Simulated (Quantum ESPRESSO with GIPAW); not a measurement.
# Working through the 17O shielding tensor of SnO2

A GIPAW calculation (PBEsol, plane-wave PAW, Quantum ESPRESSO with GIPAW in a patched development version; no macroscopic shape term) gives this shielding tensor, in ppm and Cartesian axes, for one O site of SnO2 (atom 2; bound to Sn3; site symmetry 3m):

```
    -13.10        0.00        0.00
      0.00      -13.10        0.00
      0.00        0.00      -68.34
```

The cell is the R-3m form of a database entry, atoms relaxed, static and at 0 K, with no spin-orbit coupling beside its heavy atoms.

**Task.** Find the isotropic shielding, the principal values, span and skew, and the reduced anisotropy and asymmetry.

1. The isotropic value is a third of the trace: (-13.10 − 13.10 − 68.34) / 3 = -31.5 ppm.

2. Line positions depend to first order on the symmetric part alone, (σ + σᵀ)/2, which here differs from the tensor by rounding at most. Less the isotropic value it is

```
     18.41        0.00        0.00
      0.00       18.41        0.00
      0.00        0.00      -36.83
```

3. For this traceless matrix D, let p = tr(D²)/6 = 339.1 and q = det(D)/2 = -6243. With φ = arccos(q / p^(3/2)) / 3 = 60.00°, the eigenvalues are 2√p cos(φ + 120°·m): 18.4, 18.4 and -36.8. So σ11 = -68.3, σ22 = -13.1 and σ33 = -13.1 ppm.

4. Span Ω = σ33 − σ11 = 55.2 ppm. Skew κ = 3(σ_iso − σ22)/Ω = -1.00.

5. In the Haeberlen order, zz is the value farthest from σ_iso (-68.3), yy the nearest (-13.1). The reduced anisotropy is σ_zz − σ_iso = -36.8 ppm and η = (σ_yy − σ_xx)/(σ_zz − σ_iso) = 0.00. η = 0 and κ = ±1 follow from the axis through the site.

6. From the shielding alone, a static powder pattern of a rigid site is 55.2 ppm wide, with its peak 0.0 ppm from the most shielded edge; the quadrupolar coupling of this nucleus reshapes it and can swamp it.

Wall times in the study that this comes from, which may hold more runs than are used here (PBEsol, SnO2, 3 atoms, k-mesh 13×13×13, cutoff 55 Ry), all on 4 MPI ranks of Arm Neoverse V1, shared host:

| program | run | wall time |
| --- | --- | --- |
| Quantum ESPRESSO's pw.x | SCF | 3.3 min |
| Quantum ESPRESSO's gipaw.x | NMR shieldings | 30 min |

Each time is that of one step. Some steps read the files of earlier runs, which need not all be listed here.

[Banner, clock, file and message-heading lines were taken out of the pw.x and gipaw.x logs.]

[Logs are printed without paths, hosts, clocks, repeated set-up lines and the standing remarks that a program may print on its own settings, such as how far it seeks lower states.]

[Hosts, paths, dates, database ids (printed as entryN), source tags and the programs' standing remarks are cut or masked in the printed files.]

[This study's Quantum ESPRESSO runs used a patched development version (8.0dev).]
